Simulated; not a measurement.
# Ta_Mg (+1) in a 72-atom cell of MgF2 (P4_2/mnm)

Aim: the structure, spin and electronic states of Ta_Mg in MgF2 (P4_2/mnm) with charge +1. The model is a cell of 72 host atoms with 1 Mg taken out and 1 Ta put in.

Program: an electronic-structure code. Level of theory: plane-wave PAW DFT, PBEsol; relaxation and single points of a defect supercell at fixed charge in a uniform background. Results are calculated unless marked as measured.

## Step 1: The structure

The cell holds 72 atoms: 23 Mg, 48 F and 1 Ta. Cell: a = 9.279 Å, b = 9.279 Å, c = 9.191 Å, α = 90.0°, β = 90.0°, γ = 90.0°. It derives from MgF2 (space group P4_2/mnm). Nearest the centre at fractional (0.500, 0.500, 0.667): Ta68 at 0.00 Å, F15 at 1.99 Å, F71 at 1.99 Å, F28 at 2.00 Å, F54 at 2.00 Å, F34 at 2.00 Å, F48 at 2.00 Å, Mg62 at 3.06 Å. The cell carries charge +1.

Screening for the image-charge correction: ε∞ = (2.03, 2.03, 2.06), ε0 = (5.73, 5.73, 4.84), from a response run on this crystal (DFPT, PBEsol) at that run's own cell.

The cell's shortest repeat is 9.2 Å.

## Step 2: Relaxation, PBEsol

Random displacements of about 0.05 Å break the site symmetry at the start, so that the relaxation can reach a distorted minimum if there is one. Forces are taken at one point at (¼, ¼, ¼). The cell holds 1 electron fewer than the neutral one, with a uniform background that keeps it neutral on the whole.

A first try with fixed occupations did not converge (60 cycles in all, 58 s). This run has a Fermi–Dirac width of 0.01 eV.

qp1.relax_smeared/input.yaml reads:

```yaml
crystal:
  lattice:
    - [9.27873723, 0.0, 0.0]
    - [0.0, 9.27873723, 0.0]
    - [0.0, 0.0, 9.19092355]
  atoms:
    - { symbol: Mg, position: [0.25, 0.25, 0.16666667] }
    - { symbol: Mg, position: [0.0, 0.0, 0.0] }
    - { symbol: F, position: [0.34826869, 0.34826869, 0.0] }
    - { symbol: F, position: [0.40173131, 0.09826869, 0.16666667] }
    - { symbol: F, position: [0.15173131, 0.15173131, 0.0] }
    - { symbol: F, position: [0.09826869, 0.40173131, 0.16666667] }
    - { symbol: Mg, position: [0.25, 0.25, 0.5] }
    - { symbol: Mg, position: [0.0, 0.0, 0.33333333] }
    - { symbol: F, position: [0.34826869, 0.34826869, 0.33333333] }
    - { symbol: F, position: [0.40173131, 0.09826869, 0.5] }
    - { symbol: F, position: [0.15173131, 0.15173131, 0.33333333] }
    - { symbol: F, position: [0.09826869, 0.40173131, 0.5] }
    - { symbol: Mg, position: [0.25, 0.25, 0.83333333] }
    - { symbol: Mg, position: [0.0, 0.0, 0.66666667] }
    - { symbol: F, position: [0.34826869, 0.34826869, 0.66666667] }
    - { symbol: F, position: [0.40173131, 0.09826869, 0.83333333] }
    - { symbol: F, position: [0.15173131, 0.15173131, 0.66666667] }
    - { symbol: F, position: [0.09826869, 0.40173131, 0.83333333] }
    - { symbol: Mg, position: [0.25, 0.75, 0.16666667] }
    - { symbol: Mg, position: [0.0, 0.5, 0.0] }
    - { symbol: F, position: [0.34826869, 0.84826869, 0.0] }
    - { symbol: F, position: [0.40173131, 0.59826869, 0.16666667] }
    - { symbol: F, position: [0.15173131, 0.65173131, 0.0] }
    - { symbol: F, position: [0.09826869, 0.90173131, 0.16666667] }
    - { symbol: Mg, position: [0.25, 0.75, 0.5] }
    - { symbol: Mg, position: [0.0, 0.5, 0.33333333] }
    - { symbol: F, position: [0.34826869, 0.84826869, 0.33333333] }
    - { symbol: F, position: [0.40173131, 0.59826869, 0.5] }
    - { symbol: F, position: [0.15173131, 0.65173131, 0.33333333] }
    - { symbol: F, position: [0.09826869, 0.90173131, 0.5] }
    - { symbol: Mg, position: [0.25, 0.75, 0.83333333] }
    - { symbol: Mg, position: [0.0, 0.5, 0.66666667] }
    - { symbol: F, position: [0.34826869, 0.84826869, 0.66666667] }
    - { symbol: F, position: [0.40173131, 0.59826869, 0.83333333] }
    - { symbol: F, position: [0.15173131, 0.65173131, 0.66666667] }
    - { symbol: F, position: [0.09826869, 0.90173131, 0.83333333] }
    - { symbol: Mg, position: [0.75, 0.25, 0.16666667] }
    - { symbol: Mg, position: [0.5, 0.0, 0.0] }
    - { symbol: F, position: [0.84826869, 0.34826869, 0.0] }
    - { symbol: F, position: [0.90173131, 0.09826869, 0.16666667] }
    - { symbol: F, position: [0.65173131, 0.15173131, 0.0] }
    - { symbol: F, position: [0.59826869, 0.40173131, 0.16666667] }
    - { symbol: Mg, position: [0.75, 0.25, 0.5] }
    - { symbol: Mg, position: [0.5, 0.0, 0.33333333] }
    - { symbol: F, position: [0.84826869, 0.34826869, 0.33333333] }
    - { symbol: F, position: [0.90173131, 0.09826869, 0.5] }
    - { symbol: F, position: [0.65173131, 0.15173131, 0.33333333] }
    - { symbol: F, position: [0.59826869, 0.40173131, 0.5] }
    - { symbol: Mg, position: [0.75, 0.25, 0.83333333] }
    - { symbol: Mg, position: [0.5, 0.0, 0.66666667] }
    - { symbol: F, position: [0.84826869, 0.34826869, 0.66666667] }
    - { symbol: F, position: [0.90173131, 0.09826869, 0.83333333] }
    - { symbol: F, position: [0.65173131, 0.15173131, 0.66666667] }
    - { symbol: F, position: [0.59826869, 0.40173131, 0.83333333] }
    - { symbol: Mg, position: [0.75, 0.75, 0.16666667] }
    - { symbol: Mg, position: [0.5, 0.5, 0.0] }
    - { symbol: F, position: [0.84826869, 0.84826869, 0.0] }
    - { symbol: F, position: [0.90173131, 0.59826869, 0.16666667] }
    - { symbol: F, position: [0.65173131, 0.65173131, 0.0] }
    - { symbol: F, position: [0.59826869, 0.90173131, 0.16666667] }
    - { symbol: Mg, position: [0.75, 0.75, 0.5] }
    - { symbol: Mg, position: [0.5, 0.5, 0.33333333] }
    - { symbol: F, position: [0.84826869, 0.84826869, 0.33333333] }
    - { symbol: F, position: [0.90173131, 0.59826869, 0.5] }
    - { symbol: F, position: [0.65173131, 0.65173131, 0.33333333] }
    - { symbol: F, position: [0.59826869, 0.90173131, 0.5] }
    - { symbol: Mg, position: [0.75, 0.75, 0.83333333] }
    - { symbol: Ta, position: [0.5, 0.5, 0.66666667] }
    - { symbol: F, position: [0.84826869, 0.84826869, 0.66666667] }
    - { symbol: F, position: [0.90173131, 0.59826869, 0.83333333] }
    - { symbol: F, position: [0.65173131, 0.65173131, 0.66666667] }
    - { symbol: F, position: [0.59826869, 0.90173131, 0.83333333] }
  host:
    repeats: [2, 2, 3]
    atoms:
      - { symbol: Mg, position: [0.5, 0.5, 0.5] }
      - { symbol: Mg, position: [0.0, 0.0, 0.0] }
      - { symbol: F, position: [0.69653738, 0.69653738, 0.0] }
      - { symbol: F, position: [0.80346262, 0.19653738, 0.5] }
      - { symbol: F, position: [0.30346262, 0.30346262, 0.0] }
      - { symbol: F, position: [0.19653738, 0.80346262, 0.5] }
total_charge: 1
basis:
  ecutwfc: 420
  xc_grid: 2
hamiltonian:
  xc: pbesol
  pseudopotentials: { kind: paw, paw: { folder: soft_1 }, xc_functional: pbe }
kpoints:
  mp_grid: { grid: [1, 1, 1], shift: [0.25, 0.25, 0.25] }
scf:
  occupations: { method: fermi_dirac, width: 0.01 }
  max_iter: 60
output:
  forces: true
  charged_corrections:
    epsilon: [2.03, 2.03, 2.06]
    static_epsilon: [5.73, 5.73, 4.84]
    defect_position: [0.5, 0.5, 0.666667]
relax:
  f_tol: 0.02
  max_steps: 80
  random_displacement: { amplitude: 0.05, seed: 7568 }
checkpoint:
  write: "../qp1.relax_smeared.run"
  compress: false
  write_wavefunctions: true
  write_every: 100000
```

Run with:

```bash
$ dft run input.yaml --threads 4 --pin off --max-ram 15073MiB --backend cpu --events-out ev --progress --plain --runs-dir out
```

Numbers of over 12 decimals in the logs are rounded to 6 here.

Output:

```text
[... repeated set-up lines and file paths are left out, and long positions are rounded to six places ...]
Engine: dft, x86_64-unknown-linux-gnu
Pseudopotentials: kind: paw
Pseudopotential: Mg, paw, valence charge 10, recommended cutoff 420 eV (normal), soft_1/Mg.paw
Pseudopotential: F, paw, valence charge 7, recommended cutoff 420 eV (normal), soft_1/F.paw
Pseudopotential: Ta, paw, valence charge 13, recommended cutoff 420 eV (normal), soft_1/Ta.paw
Functional definition: PBEsol
  exchange = pbesol_x
  correlation = pbesol_c
Crystal: 72 atoms, lattice volume = 791.292 Å³
Basis set: ecut = 420 eV, 15483 PW (Γ), exchange–correlation on 128×128×128 points (8 copies of the dense FFT grid, shifted against one another)
Bands: 361, of which v1, the nominal top of the filled ones, is band 289 counted from 1 (288 counted from 0)
Symmetry: 1 space group operations
k-points: 1
Non-local potential: Mg, projectors of the file, l = 0: 3, l = 1: 2, l = 2: 1
Non-local potential: F, projectors of the file, l = 0: 2, l = 1: 2, l = 2: 1
Non-local potential: Ta, projectors of the file, l = 0: 3, l = 1: 2, l = 2: 2, l = 3: 1
PAW form: soft (Blöchl's): semilocal exchange-correlation on the pseudo side does not see the compensation charge
PAW frozen core: Mg, regenerated for the run's functional, and the local potential with it (the file was generated under x = pbe(κ = 0.804, μ = 0.219515), c = pbe(β = 0.066725))
PAW frozen core: F, regenerated for the run's functional, and the local potential with it (the file was generated under x = pbe(κ = 0.804, μ = 0.219515), c = pbe(β = 0.066725))
PAW frozen core: Ta, regenerated for the run's functional, and the local potential with it (the file was generated under x = pbe(κ = 0.804, μ = 0.219515), c = pbe(β = 0.066725))
PAW one-centre angular grid: Mg, 110 points (default); XC on 64 Gauss nodes
PAW one-centre angular grid: F, 110 points (default); XC on 64 Gauss nodes
PAW one-centre angular grid: Ta, 590 points (default); XC on 64 Gauss nodes
Initial density: superposition of atomic densities (chi_scale 0.1, normalization cell, long waves kept (reshape's long-wave potential 0.19 eV rms))
Initial wavefunctions: pseudopotential atomic-orbital guess
Functional: x = pbesol(κ = 0.804, μ = 0.123457), c = pbesol(β = 0.046)
SCF iter   1: F=—  HF=-92354.042649 eV  |F-HF|=—  |Δ(HF+E_count)|=         —  Δρ=1.21e-1  dr2=8.53e1  ethr=3.10e-3  ⟨swp⟩=6.0  Hψ=1394  notcnv=0  defer=16
preconditioner: auto → Resta (q_TF=auto, 2.589 Å⁻¹)  ε∞=3.1  [insulator: Δε(μ)=0.360 eV  Ē_g=17.957 eV  σ=0.010 eV  W_gap=1.00  n_scr=250 (ndim 8)  ℏωp=25.9 eV  f_vac=0.003  D(μ)=0.00/eV (n_scr^D=0)  ε∞_Penn≈3.1]
SCF iter   2: F=—  HF=-92331.105741 eV  |F-HF|=—  |Δ(HF+E_count)|=    2.29e1  Δρ=5.53e-2  dr2=2.21e1  ethr=3.10e-3  ⟨swp⟩=3.0  Hψ=698  notcnv=0  defer=64
SCF iter   3: F=—  HF=-92327.189709 eV  |F-HF|=—  |Δ(HF+E_count)|=    3.92e0  Δρ=3.31e-2  dr2=5.97e0  ethr=3.10e-3  ⟨swp⟩=2.0  Hψ=688  notcnv=0  defer=66
SCF iter   4: F=—  HF=-92325.610432 eV  |F-HF|=—  |Δ(HF+E_count)|=    1.58e0  Δρ=1.86e-2  dr2=1.90e0  ethr=1.03e-3  ⟨swp⟩=2.0  Hψ=688  notcnv=0  defer=66
SCF iter   5: F=—  HF=-92325.825475 eV  |F-HF|=—  |Δ(HF+E_count)|=   2.15e-1  Δρ=2.77e-2  dr2=3.60e0  ethr=3.28e-4  ⟨swp⟩=3.0  Hψ=689  notcnv=0  defer=66
SCF iter   6: F=—  HF=-92325.353319 eV  |F-HF|=—  |Δ(HF+E_count)|=   4.72e-1  Δρ=2.37e-2  dr2=2.22e0  ethr=3.28e-4  ⟨swp⟩=3.0  Hψ=568  notcnv=0  defer=66
SCF iter   7: F=—  HF=-92325.193136 eV  |F-HF|=—  |Δ(HF+E_count)|=   1.60e-1  Δρ=1.09e-2  dr2=4.72e-1  ethr=3.28e-4  ⟨swp⟩=2.0  Hψ=419  notcnv=0  defer=66
SCF iter   8: F=—  HF=-92325.175258 eV  |F-HF|=—  |Δ(HF+E_count)|=   1.79e-2  Δρ=7.16e-3  dr2=2.28e-1  ethr=8.16e-5  ⟨swp⟩=2.0  Hψ=564  notcnv=0  defer=66
SCF iter   9: F=—  HF=-92325.165389 eV  |F-HF|=—  |Δ(HF+E_count)|=   9.87e-3  Δρ=3.93e-3  dr2=6.02e-2  ethr=3.95e-5  ⟨swp⟩=2.0  Hψ=565  notcnv=0  defer=66
SCF iter  10: F=—  HF=-92325.165399 eV  |F-HF|=—  |Δ(HF+E_count)|=   9.91e-6  Δρ=3.80e-3  dr2=5.85e-2  ethr=1.04e-5  ⟨swp⟩=1.0  Hψ=295  notcnv=0  defer=66
SCF iter  11: F=—  HF=-92325.164830 eV  |F-HF|=—  |Δ(HF+E_count)|=   5.69e-4  Δρ=2.46e-3  dr2=2.43e-2  ethr=1.01e-5  ⟨swp⟩=1.0  Hψ=295  notcnv=0  defer=66
SCF iter  12: F=—  HF=-92325.164514 eV  |F-HF|=—  |Δ(HF+E_count)|=   3.16e-4  Δρ=1.67e-3  dr2=1.26e-2  ethr=4.20e-6  ⟨swp⟩=1.0  Hψ=295  notcnv=0  defer=66
SCF iter  13: F=—  HF=-92325.171262 eV  |F-HF|=—  |Δ(HF+E_count)|=   6.75e-3  Δρ=8.64e-3  dr2=3.59e-1  ethr=2.18e-6  ⟨swp⟩=2.0  Hψ=562  notcnv=0  defer=66  recentre
SCF iter  14: F=—  HF=-92325.168310 eV  |F-HF|=—  |Δ(HF+E_count)|=   2.95e-3  Δρ=6.53e-3  dr2=2.04e-1  ethr=2.18e-6  ⟨swp⟩=1.0  Hψ=295  notcnv=0  defer=66
SCF iter  15: F=—  HF=-92325.164406 eV  |F-HF|=—  |Δ(HF+E_count)|=   3.90e-3  Δρ=3.17e-4  dr2=3.27e-4  ethr=2.18e-6  ⟨swp⟩=2.0  Hψ=561  notcnv=0  defer=66
SCF iter  16: F=—  HF=-92325.166272 eV  |F-HF|=—  |Δ(HF+E_count)|=   1.87e-3  Δρ=5.14e-4  dr2=1.08e-3  ethr=5.66e-8  ⟨swp⟩=2.0  Hψ=627  notcnv=0  defer=66
SCF iter  17: F=—  HF=-92325.166238 eV  |F-HF|=—  |Δ(HF+E_count)|=   3.39e-5  Δρ=1.36e-4  dr2=7.71e-5  ethr=5.66e-8  ⟨swp⟩=2.0  Hψ=561  notcnv=0  defer=66
SCF iter  18: F=-92325.166233 eV  HF=-92325.166236 eV  |F-HF|=3.59e-6  |Δ(HF+E_count)|=   1.63e-6  Δρ=4.57e-5  dr2=7.80e-6  ethr=1.73e-9  ⟨swp⟩=3.0  Hψ=981  notcnv=0
SCF 1 converged in 18 iterations: F = -92325.166233 eV  dr2 = 7.80e-6
  greatest PAW one-centre occupation: 1.000 electrons in one spin orbital (limit 2), on the Mg atom at site 48 (counted from 0), in its partial waves of l = 0
relax step   1: F+E_penalty+E_count = -92325.16623275 eV  Δ(F+E_penalty+E_count) = +0.000e0 eV  max|allowed force component| = 2.383e0 eV/Å  Δτ_max = 0.0000 Å  (18 SCF iters, dr2 threshold 1.00e-5 eV, accepted)
[... the SCF cycles and remarks between the steps are left out from here to the last step ...]
relax step   2: F+E_penalty+E_count = -92326.25083374 eV  Δ(F+E_penalty+E_count) = -1.085e0 eV  max|allowed force component| = 7.676e-1 eV/Å  Δτ_max = 0.0915 Å  (13 SCF iters, dr2 threshold 1.00e-4 eV, accepted)
relax step   3: F+E_penalty+E_count = -92326.78420737 eV  Δ(F+E_penalty+E_count) = -5.334e-1 eV  max|allowed force component| = 1.533e-1 eV/Å  Δτ_max = 0.0902 Å  (17 SCF iters, dr2 threshold 3.68e-5 eV, accepted)
relax step   4: F+E_penalty+E_count = -92326.79244919 eV  Δ(F+E_penalty+E_count) = -8.242e-3 eV  max|allowed force component| = 4.539e-2 eV/Å  Δτ_max = 0.0151 Å  (13 SCF iters, dr2 threshold 1.47e-6 eV, accepted)
relax step   5: F+E_penalty+E_count = -92326.78869710 eV  Δ(F+E_penalty+E_count) = +3.752e-3 eV  max|allowed force component| = 1.250e-1 eV/Å  Δτ_max = 0.0136 Å  (13 SCF iters, rejected (line search))
SCF iter   1: F=—  HF=-92326.802572 eV  |F-HF|=—  |Δ(HF+E_count)|=         —  Δρ=1.07e-2  dr2=6.09e-1  ethr=1.52e-4  ⟨swp⟩=5.0  Hψ=715  notcnv=0  defer=45
SCF iter   2: F=—  HF=-92327.310416 eV  |F-HF|=—  |Δ(HF+E_count)|=   5.08e-1  Δρ=1.70e-2  dr2=1.41e0  ethr=1.05e-4  ⟨swp⟩=3.0  Hψ=705  notcnv=0  defer=61  recentre
SCF iter   3: F=—  HF=-92326.913878 eV  |F-HF|=—  |Δ(HF+E_count)|=   3.97e-1  Δρ=9.60e-3  dr2=4.66e-1  ethr=1.05e-4  ⟨swp⟩=3.0  Hψ=588  notcnv=0  defer=61
SCF iter   4: F=—  HF=-92326.857301 eV  |F-HF|=—  |Δ(HF+E_count)|=   5.66e-2  Δρ=8.08e-3  dr2=3.32e-1  ethr=8.06e-5  ⟨swp⟩=2.0  Hψ=427  notcnv=0  defer=61
SCF iter   5: F=—  HF=-92326.794622 eV  |F-HF|=—  |Δ(HF+E_count)|=   6.27e-2  Δρ=3.63e-3  dr2=6.83e-2  ethr=5.74e-5  ⟨swp⟩=2.0  Hψ=577  notcnv=0  defer=61
SCF iter   6: F=—  HF=-92326.810226 eV  |F-HF|=—  |Δ(HF+E_count)|=   1.56e-2  Δρ=1.46e-2  dr2=1.11e0  ethr=1.18e-5  ⟨swp⟩=2.0  Hψ=577  notcnv=0  defer=61  recentre
SCF iter   7: F=—  HF=-92326.794425 eV  |F-HF|=—  |Δ(HF+E_count)|=   1.58e-2  Δρ=5.06e-3  dr2=1.33e-1  ethr=1.18e-5  ⟨swp⟩=2.0  Hψ=307  notcnv=0  defer=61
SCF iter   8: F=—  HF=-92326.792166 eV  |F-HF|=—  |Δ(HF+E_count)|=   2.26e-3  Δρ=1.53e-3  dr2=1.06e-2  ethr=1.18e-5  ⟨swp⟩=2.0  Hψ=307  notcnv=0  defer=61
SCF iter   9: F=—  HF=-92326.791845 eV  |F-HF|=—  |Δ(HF+E_count)|=   3.21e-4  Δρ=3.74e-4  dr2=5.47e-4  ethr=1.84e-6  ⟨swp⟩=1.0  Hψ=300  notcnv=0  defer=61
SCF iter  10: F=—  HF=-92326.791845 eV  |F-HF|=—  |Δ(HF+E_count)|=   1.97e-7  Δρ=3.31e-4  dr2=5.59e-4  ethr=9.46e-8  ⟨swp⟩=1.0  Hψ=300  notcnv=0  defer=61
SCF iter  11: F=—  HF=-92326.791837 eV  |F-HF|=—  |Δ(HF+E_count)|=   7.53e-6  Δρ=1.91e-4  dr2=1.91e-4  ethr=9.46e-8  ⟨swp⟩=1.0  Hψ=300  notcnv=0  defer=61
SCF iter  12: F=—  HF=-92326.791838 eV  |F-HF|=—  |Δ(HF+E_count)|=   6.52e-7  Δρ=6.16e-5  dr2=1.98e-5  ethr=3.30e-8  ⟨swp⟩=1.0  Hψ=300  notcnv=0  defer=61
SCF iter  13: F=—  HF=-92326.793756 eV  |F-HF|=—  |Δ(HF+E_count)|=   1.92e-3  Δρ=3.90e-5  dr2=7.99e-6  ethr=3.43e-9  ⟨swp⟩=2.0  Hψ=362  notcnv=0  defer=61
SCF iter  14: F=-92326.793756 eV  HF=-92326.793756 eV  |F-HF|=6.40e-9  |Δ(HF+E_count)|=   1.96e-7  Δρ=1.74e-6  dr2=8.90e-9  ethr=1.73e-11  ⟨swp⟩=3.0  Hψ=1151  notcnv=0
SCF 6 converged in 14 iterations: F = -92326.793756 eV  dr2 = 8.90e-9
relax step   6: F+E_penalty+E_count = -92326.79375568 eV  Δ(F+E_penalty+E_count) = -1.306e-3 eV  max|allowed force component| = 3.147e-3 eV/Å  Δτ_max = 0.0068 Å  (14 SCF iters, accepted)
NSCF: frozen V_eff on 1 k-points
the band table was solved once a step of the walk had ended and its energy, with any forces and stress, was formed, with the checks that follow a solve (1351 applications of the Hamiltonian). They found nothing against the state; [...]
SCF converged after 14 iterations
Free energy (F): -92326.793756 eV
Harris-Foulkes:  -92326.793756 eV  (|F-HF|=6.40e-9)
Internal energy: -92326.774994 eV  (E = F + TS)
E sigma→0 (E₀):  -92326.784375 eV
Entropy (-TS):   -0.018762 eV (-0.261 meV/atom)
Fermi energy:    8.497365 eV
--- Per-component energies (eV) ---
  E_band       = -9678.060093
  E_kinetic    = 11561.799236
  E_local      = -65331.620369  (includes V_loc(G=0)·N_el)
  E_nonlocal   = 8683.237735
  E_hartree    = 22865.651072
  E_xc         = -4589.872699
  E_vxc        = -5749.974039  (∫ρ·V_xc dr)
  E_paw        = -24365.090580  (= ΣΔE_a)
  E_vpaw       = -4572.835967  (= ΣTr[D̂ρ^β])
  E_aug_tail   = 0.030279  (compensation charges beyond the density's cutoff)
  E_ewald      = -41154.514463
  E_core_change = 3.604794  (= ΣΔE_core)
  E_smearing   = -0.018762  (= −TS)
  E_closure    = -0.000000  (closes the sum)
  E_deformation_potential = 13.144158  (in the stress; not in F)
  Σ components = -92326.793756   (vs F -92326.793756, Δ=0.00e0)
--- Forces (eV/Å), atoms counted from 1 ---
  atom   1  Mg    -0.00033288    -0.00034478    -0.00008164
  atom   2  Mg    -0.00005148     0.00011402    -0.00081669
  [... 12 atoms left out ...]
  atom  15  F      0.00034654     0.00089084    -0.00067133
  [... 12 atoms left out ...]
  atom  28  F      0.00160476    -0.00314640     0.00108156
  [... 5 atoms left out ...]
  atom  34  F      0.00192009    -0.00207666    -0.00148188
  atom  35  F     -0.00164731    -0.00004606    -0.00000984
  [... 12 atoms left out ...]
  atom  48  F     -0.00250167     0.00252496     0.00083492
  [... 5 atoms left out ...]
  atom  54  F     -0.00107974     0.00263367    -0.00130424
  [... 1 atom left out ...]
  atom  56  Mg    -0.00036466    -0.00045164     0.00195273
  [... 5 atoms left out ...]
  atom  62  Mg    -0.00003088     0.00004038    -0.00175084
  [... 5 atoms left out ...]
  atom  68  Ta    -0.00019287     0.00029303     0.00049871
  [... 2 atoms left out ...]
  atom  71  F     -0.00012311    -0.00107501     0.00048243
  [... 1 atom left out ...]
  max |Σ_I F_I| component: 2.91e-5 eV/Å
--- Charged-cell corrections in eV (Makov–Payne, q = +1.000 e, ε = [5.730, 5.730, 4.840]) ---
  F (periodic)     = -92326.793756  (uncorrected; the corrections below are reported, never added to it)
  E_corr1          = +0.406973  (monopole, q²α_M/2ε̄L, of the cell on which ε is isotropic)
  F Makov-Payne    = -92326.386783  (F + E_corr1; no measured alignment; for a localised charge, not one spread in a band: unchecked)
  no potential alignment in this run, which stands beside a crystal: run the host's input off dft write-host-input, and read the two finished runs by dft place-levels (neither reads a slab, a wire or a sheet, whose cell leaves a vacuum)
--- Band table (eV) ---
  k-point 0: bands = ["-68.0637", "-68.0636", "-68.0628", "-68.0627", [... 353 left out ...] "17.9893", "17.9943", "18.0329", "18.0774"]
--- Relaxed structure (6 steps of the walk, 5 accepted, 0 SCFs on fresh bases) ---
  F+E_penalty+E_count = -92326.79375568 eV   max|allowed force component| = 3.147e-3 eV/Å
  atoms:
    - { symbol: Mg, position: [0.250286, 0.250022, 0.166581] }
    - { symbol: Mg, position: [-1.2016291290881577e-5, -0.000279, 0.001447] }
    [... 12 atoms left out ...]
    - { symbol: F, position: [0.348683, 0.348391, 0.666612] }
    [... 12 atoms left out ...]
    - { symbol: F, position: [0.402900, 0.596953, 0.486383] }
    [... 5 atoms left out ...]
    - { symbol: F, position: [0.402820, 0.596869, 0.846750] }
    - { symbol: F, position: [0.153811, 0.650139, 0.666563] }
    [... 12 atoms left out ...]
    - { symbol: F, position: [0.597168, 0.402578, 0.486388] }
    [... 5 atoms left out ...]
    - { symbol: F, position: [0.597074, 0.402499, 0.846751] }
    [... 1 atom left out ...]
    - { symbol: Mg, position: [0.499989, 0.499726, 0.010150] }
    [... 5 atoms left out ...]
    - { symbol: Mg, position: [0.500000, 0.499731, 0.322984] }
    [... 5 atoms left out ...]
    - { symbol: Ta, position: [0.499992, 0.499724, 0.666566] }
    [... 2 atoms left out ...]
    - { symbol: F, position: [0.651286, 0.651072, 0.666527] }
    [... 1 atom left out ...]
```

Run time: 2.2 min. Hardware: 4 threads of Intel Xeon Platinum 8259CL at 2.50GHz (Skylake/Cascade Lake), shared host; peak memory 1.9 GiB.

The steps of the relaxation:

| step | energy less that of the first step (eV) | largest force component (eV/Å) |
| --- | --- | --- |
| 1 | 0.0000 | 2.3835 |
| 2 | -1.0846 | 0.7676 |
| 3 | -1.6180 | 0.1533 |
| 4 | -1.6262 | 0.0454 |
| 5 | -1.6225 | 0.1250 |
| 6 | -1.6275 | 0.0031 |

Relaxation step 5 was tried and not accepted.

The atoms that moved most (Å, from the sites as typed, ahead of the random displacement, the mean shift of all atoms taken out):

| atom | dx | dy | dz | length |
| --- | --- | --- | --- | --- |
| F28 | 0.011 | -0.010 | -0.124 | 0.125 |
| F54 | -0.011 | 0.010 | 0.124 | 0.125 |
| F34 | 0.010 | -0.010 | 0.124 | 0.125 |
| F48 | -0.010 | 0.010 | -0.124 | 0.125 |
| Mg61 | 0.060 | 0.060 | -0.053 | 0.100 |
| Mg13 | -0.060 | -0.060 | 0.053 | 0.100 |
| Mg67 | 0.060 | 0.060 | 0.052 | 0.100 |
| Mg7 | -0.060 | -0.060 | -0.052 | 0.100 |

The largest force component ends at 0.0031 eV/Å, within the tolerance of 0.02 eV/Å. The energy fell by 1.63 eV, counted from the randomly displaced start.

Neighbours of Ta68 at the end:

| atom | distance (Å) |
| --- | --- |
| F71 | 1.986 |
| F15 | 1.986 |
| F54 | 2.090 |
| F48 | 2.090 |
| F34 | 2.090 |
| F28 | 2.090 |
| Mg62 | 3.158 |
| Mg56 | 3.158 |

(Part 1 of 2 ends here.)

[Logs are printed without paths, hosts, clocks, repeated set-up lines and the standing remarks that a program may print on its own settings, such as how far it seeks lower states.]

[Hosts, paths, dates, database ids (printed as entryN), source tags and the programs' standing remarks are cut or masked in the printed files.]

[A defect's name tells the site on which it was built; relaxed atoms can leave that site.]

[For some hosts the program warned that the k-mesh of the response run may be too coarse for force constants and the static dielectric constant; such warnings are not shown here.]
